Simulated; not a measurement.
# In2O3 (R-3c): O_i (4-fold void), q = −1, part 2 of 2

Wanted: the geometry of O_i (4-fold void) at charge −1 in In2O3 (R-3c), and the states that it brings. We take a cell of 80 host atoms with 1 O put in.

Plane-wave PAW DFT, r2SCAN; relaxation and single points of a defect supercell at fixed charge in a uniform background.

So far: The structure; Relaxing the atoms, r2SCAN.

**3. Levels and charges at this geometry**

Level of this step: plane-wave PAW DFT, r2SCAN; single point of a charged defect supercell on the structure relaxed with r2SCAN; PAW set soft_1.

Defect states can disperse in a cell of this size, so the energy is taken again at a 2×2×2 shifted mesh, on the relaxed structure. This run also reports how far each state near the gap is spread, and the spin density at the nuclei.

The sampling is now a 2×2×2 shifted mesh.

qm1_M1.point/input.yaml reads:

```yaml
crystal:
  checkpoint: "../qm1_M1.relax.run"
  host: checkpoint
total_charge: -1
basis:
  ecutwfc: 500
  xc_grid: 2
hamiltonian:
  xc: r2scan
  pseudopotentials: { kind: paw, paw: { folder: soft_1 } }
kpoints:
  mp_grid: { grid: [2, 2, 2], shift: [0.5, 0.5, 0.5] }
magnetization:
  spin_polarized: true
  initial_magnetization: 1
  spin_locking: { lock_magnetization: hard }
scf:
  occupations: { method: fermi_dirac, width: 0.01 }
  max_iter: 100
output:
  forces: true
  eigenvalues: true
  charged_corrections:
    epsilon: [5.22, 5.22, 4.98]
    static_epsilon: [12.14, 12.14, 15.15]
    defect_position: [0.232823, 0.310221, 0.176441]
  eigenstates: { localisation: true }
  populations: true
  efg: {}
checkpoint:
  read: "../qm1_M1.relax.run"
  write: "../qm1_M1.point.run"
  compress: false
  write_wavefunctions: false
  write_every: 100000
```

On the command line:

```
$ dft run input.yaml --threads 10 --pin off --max-ram 37683MiB --backend cuda --events-out ev --progress --plain --runs-dir out
```

Numbers of over 12 decimals in the logs are rounded to 6 here.

The log of the run:

```text
[...]
crystal.checkpoint: the structure is that of <dir>, a `relax` run, at its step 15: its result, under r2scan at a charge of -1 e; 81 atoms read, 0 with a starting moment; crystal.structure_sha256 for this input is
In: output.efg is read without spin–orbit coupling, which moves field gradients at and beside such atoms by some per cent and up to a factor of two; PAW files take it under magnetization.noncollinear and magnetization.spin_orbit
[...]
GPU FFT provider: cuFFT
GPU libraries: cuBLAS 13.8.2, cuFFT 12.4.0, cuSOLVER 12.3.4
Crystal: 81 atoms, lattice volume = 1020.616 Å³
Basis set: ecut = 500 eV, 25859 PW (Γ), exchange–correlation on 180×180×180 points (8 copies of the dense FFT grid, shifted against one another)
Bands: 437, of which v1, the nominal top of the filled ones, is band 356 counted from 1 (355 counted from 0)
Symmetry: 1 space group operations
[...]
k-points: 4 of 8 (time reversal used)
[...]
Stability of the state it starts from, as read at its close in the collinear treatment: not read, because the mixer in use, unlike msr1, does not test its closes by its own steps (another_mixer); its run was given moments
Starting moments: Σ|m| = 1 μB on 81 of 81 sites; this step starts from the density that it was given
[...]
GPU buffer pool allocated for 729000 grid points (all kernels)
[...]
SCF iter   8: F=-207446.924166 eV  HF=-207446.924166 eV  |F-HF|=9.90e-10  |Δ(HF+E_count)|=   3.88e-8  Δρ=7.83e-7 (↑7.83e-7 ↓7.59e-7)  dr2=2.23e-8  dr2_τ=2.52e-10  dr2_m=1.64e-10  M=1.000 μB ∫|m|=1.238 μB  ethr=1.41e-11  ⟨swp⟩=4.0  Hψ=9650  notcnv=0
SCF 1 converged in 8 iterations: F = -207446.924166 eV  dr2 = 2.23e-8
[...]
this state was not tested for a lower state beside it, because the mixer in use, unlike msr1, does not test its closes by its own steps (another_mixer; see scf.mixing.algorithm and scf.lower_state_search)
SCF converged after 8 iterations
Magnetization: 1.0000 μB (356.0000 up, 355.0000 down)
Absolute magnetization: 1.2420 μB (∫|ρ↑−ρ↓|, with the PAW one-centre terms)
[...]
Per-site moments (μB) at R_I (Å): [(-0.00260033, 0.885355), (-1.264800807672905e-5, 0.874475), (0.000553827, 0.880703), [... 78 left out ...]
Free energy (F): -207446.924166 eV
[...]
Internal energy: -207446.924166 eV  (E = F + TS)
E sigma→0 (E₀):  -207446.924166 eV
Fermi energy:    10.022915 (↑ 10.041871, ↓ 9.939483) eV
[...]
--- Forces (eV/Å), atoms counted from 1 ---
  atom   1  In    -0.01525715     0.01827059    -0.00818696
  atom   2  In    -0.00419928     0.00052164     0.00117841
  atom   3  In    -0.00472180     0.00093349     0.00323608
  [... 1 atom left out ...]
  atom   5  O     -0.01910073    -0.02426679     0.00674091
  atom   6  O     -0.00227102     0.02152574     0.00643763
  atom   7  O      0.02190501    -0.00115578    -0.00067590
  [... 1 atom left out ...]
  atom   9  O      0.00144700    -0.00219078    -0.00979649
  atom  10  O      0.01398026    -0.01734507    -0.00331155
  [... 1 atom left out ...]
  atom  12  In    -0.01472054    -0.01893378     0.00629926
  [... 11 atoms left out ...]
  atom  24  In     0.01318702     0.00103963     0.00687221
  [... 56 atoms left out ...]
  atom  81  O      0.00251799     0.00270516     0.00985869
  max |Σ_I F_I| component: 1.46e-3 eV/Å
--- PAW observables at the nuclei: V_zz in 10²¹ V/m², potentials from the cell's mean, atoms counted from 1 ---
  atom   1  In V_zz =    -2.559633   η = 0.4566   by run symmetry: allowed
            electrostatic potential = -7942.472750 V   contact ρ = 1198048.924308 e/Å³   contact ρ_s (e/Å³): all electrons -1.306659, valence -1.250247
  [... 2 lines on atoms farther from the defect left out ...]
  atom   3  In V_zz =    +8.275317   η = 0.5225   by run symmetry: allowed
[...]
atom   5  O  V_zz =    -3.351413   η = 0.4967   by run symmetry: allowed
[...]
atom   6  O  V_zz =    -6.144839   η = 0.5532   by run symmetry: allowed
[...]
atom   7  O  V_zz =    -4.246477   η = 0.5250   by run symmetry: allowed
[...]
atom   9  O  V_zz =    +9.811639   η = 0.7056   by run symmetry: allowed
[...]
atom  10  O  V_zz =    -4.244431   η = 0.7596   by run symmetry: allowed
[...]
atom  12  In V_zz =    -2.562483   η = 0.4505   by run symmetry: allowed
[...]
atom  24  In V_zz =    +8.429180   η = 0.9019   by run symmetry: allowed
[...]
atom  81  O  V_zz =    +9.821076   η = 0.7054   by run symmetry: allowed
[...]
F Makov-Payne    = n/a  (the rows are of the electrons' constant alone; dft place-levels tells what screens the charge)
[...]
--- Band table (eV; the first three rows and the last of 8) ---
[...]
[... further k-points left out ...]
--- Löwdin populations: 81 sites ---
  site symbol       q [e]    m [muB]
     0     In     11.7441    -0.0204
     1     In     11.7497    -0.0002
     2     In     11.7433    -0.0044
  [... 1 atom left out ...]
     4      O      6.7724     0.0459
     5      O      6.7854     0.0086
     6      O      6.7871     0.0010
  [... 1 atom left out ...]
     8      O      6.6333     0.4865
     9      O      6.7918    -0.0008
  [... 1 atom left out ...]
    11     In     11.7441    -0.0204
  [... 11 atoms left out ...]
    23     In     11.7535    -0.0095
  [... 56 atoms left out ...]
    80      O      6.6330     0.4873
  spilling = 0.003721 (of n_electrons = 711.000000)
```

It took 17 s on 1 × NVIDIA H100 80GB HBM3 with 10 threads of AMD EPYC 7R13 (Zen 3), shared host; peak memory 3.4 GiB; 2.1 min of CPU time.

The column dr2 measures how far the density is from self-consistency, as an energy; F and HF (Harris–Foulkes) agree once it is small.

Under r2SCAN at a 2×2×2 shifted mesh the largest force component on this structure is 0.02 eV/Å.

From eigenstates.tsv, first k-point; energies on the run's zero. The participation number counts the atoms that a state is spread over, of 81; bands count from 0.

| spin | band | energy (eV) | occupation | participation | largest share on | share |
| --- | --- | --- | --- | --- | --- | --- |
| down | 349 | 8.535 | 1.00 | 32.9 | O67 | 0.07 |
| down | 350 | 8.573 | 1.00 | 32.8 | O10 | 0.07 |
| down | 351 | 8.586 | 1.00 | 38.3 | O81 | 0.06 |
| down | 352 | 8.689 | 1.00 | 22.1 | O5 | 0.11 |
| down | 353 | 8.964 | 1.00 | 6.5 | O81 | 0.25 |
| down | 354 | 9.046 | 1.00 | 7.4 | O9 | 0.23 |
| down | 355 | 10.816 | 0.00 | 69.1 | O81 | 0.04 |
| down | 356 | 11.219 | 0.00 | 4.0 | O81 | 0.35 |
| down | 357 | 12.726 | 0.00 | 79.7 | O9 | 0.02 |
| down | 358 | 13.941 | 0.00 | 70.4 | In22 | 0.02 |
| down | 359 | 13.968 | 0.00 | 71.7 | O76 | 0.02 |
| up | 350 | 8.525 | 1.00 | 39.6 | O10 | 0.05 |
| up | 351 | 8.540 | 1.00 | 40.3 | O10 | 0.06 |
| up | 352 | 8.580 | 1.00 | 34.7 | O10 | 0.06 |
| up | 353 | 8.758 | 1.00 | 8.5 | O81 | 0.18 |
| up | 354 | 8.843 | 1.00 | 9.1 | O9 | 0.18 |
| up | 355 | 9.212 | 1.00 | 4.6 | O9 | 0.31 |
| up | 356 | 10.854 | 0.00 | 80.3 | In61 | 0.01 |
| up | 357 | 12.688 | 0.00 | 80.1 | O40 | 0.01 |
| up | 358 | 13.928 | 0.00 | 69.5 | In23 | 0.03 |
| up | 359 | 13.960 | 0.00 | 69.0 | In33 | 0.03 |
| up | 360 | 13.979 | 0.00 | 74.0 | O69 | 0.02 |

Under r2SCAN at the first k-point of a 2×2×2 shifted mesh, the highest filled state is spin up, spread over 5 of 81 atoms, and the lowest empty one, 1.60 eV above it, is spin down, spread over 69 of 81 atoms.

Valence electrons by atom (Löwdin), nearest atoms first, with the excess over far atoms of the same element, which can also hold differences between inequivalent host sites (the log counts sites from 0):

| atom | distance from the centre (Å) | electrons | excess |
| --- | --- | --- | --- |
| O81 | 0.82 | 6.633 | -0.157 |
| In3 | 1.82 | 11.743 | -0.007 |
| O6 | 2.15 | 6.785 | -0.004 |
| O5 | 2.15 | 6.772 | -0.017 |
| In1 | 2.47 | 11.744 | -0.006 |
| In24 | 2.53 | 11.754 | 0.004 |
| In12 | 2.62 | 11.744 | -0.006 |
| O7 | 2.81 | 6.787 | -0.003 |

The largest moments in the atoms' spheres: O81 0.45, O9 0.45, O26 0.05, O5 0.05, O45 0.01, O6 0.01 μB.

Isotropic hyperfine couplings from the contact spin densities (Fermi contact term with core polarisation, no dipolar part), the largest:

| atom | isotope | distance from the centre (Å) | contact spin density (e/Å³) | A (MHz) |
| --- | --- | --- | --- | --- |
| In12 | 115In | 2.62 | -1.31 | -190.9 |
| In1 | 115In | 2.47 | -1.31 | -190.8 |
| In64 | 115In | 5.33 | -0.574 | -83.8 |
| In3 | 115In | 1.82 | -0.571 | -83.3 |
| In24 | 115In | 2.53 | -0.557 | -81.3 |
| In23 | 115In | 4.02 | -0.556 | -81.1 |
| O81 | 17O | 0.82 | 0.672 | -60.4 |
| O9 | 17O | 2.88 | 0.672 | -60.4 |
| O5 | 17O | 2.15 | 0.174 | -15.6 |
| O26 | 17O | 5.22 | 0.174 | -15.6 |

From the caveats of place-levels on the r2SCAN run of this state at a 2×2×2 shifted mesh, each cut to its opening words:

- charge −1 (1 μB): its alignment with the host at atomic sites is doubtful: the mean over the far sites moves by -0.0530 eV from their farther parts to their nearer, more than [...]
- charge −1 (1 μB): the far atoms show a dipole or second moment of the defect's charge, for which the correction takes or leaves out 0.141 eV: further moments aren't read, and [...]
- charge −1 (1 μB): its displacements don't fall off away from the defect: farther atoms stand 0.026 Å off the host's places
- charge −1 (1 μB): flagged: stability check not made

**4. Results**

```yaml
charge: −1
total_moment: 1.00 μB, locked in the input
energy_gained_in_the_first_finished_relaxation_of_this_state_as_set_up: 4.01 eV, from the start as set up
largest_displacement_from_the_places_given_at_the_start: 1.08 Å
neighbours_of_o81: O 2.13, In 2.15, In 2.16, In 2.29, O 2.45, In 2.61, O 2.62 Å
highest_filled_state_at_the_first_k_point: spin up, spread over 5 of 81 atoms
lowest_empty_state_at_the_first_k_point: 1.60 eV above it, spin down, spread over 69 of 81 atoms
largest_moment_in_an_atom_s_sphere: 0.45 μB on O81; 1 other comes within a tenth of that
largest_contact_hyperfine_coupling: -191 MHz (115In, In12)
```

In words: At charge −1 the cell relaxes by 4.01 eV from its start (a figure that depends in part on that start) in its first finished relaxation; after the last one (r2SCAN) atoms stand up to 1.08 Å from the places given at the start; at the first k-point the highest filled state is spread over 5 of 81 atoms and the lowest empty one lies 1.60 eV above it. place-levels (r2SCAN) holds charge −1 at 1 μB, and puts (0/−1) at 2.30 eV (no change of the lowest state) and (−1/−2) at 1.87 eV (no change of the lowest state) above the valence top, with a gap of 1.80 eV. The energy fell by 4.013 eV from the randomly displaced start; against the sites as typed, O9 ends farthest off, by 1.08 Å, once the mean shift is taken out. O81 ends 0.82 Å from where it was put, so the defect's name tells the start alone. Against a neutral run at the same places, place-levels reads the difference in charge as narrow (1.50 Å where it is widest against the cell, wide from 1.57 Å); the carrier so read can be that of either run. Keep in mind: r2SCAN makes the gap too small and tends to spread out bound carriers; spin–orbit coupling, which can matter with heavy atoms, is left out.

[Logs are printed without paths, hosts, clocks, repeated set-up lines and the standing remarks that a program may print on its own settings, such as how far it seeks lower states.]

[Hosts, paths, dates, database ids (printed as entryN), source tags and the programs' standing remarks are cut or masked in the printed files.]

[A defect's name tells the site on which it was built; relaxed atoms can leave that site.]

[For some hosts the program warned that the k-mesh of the response run may be too coarse for force constants and the static dielectric constant; such warnings are not shown here.]
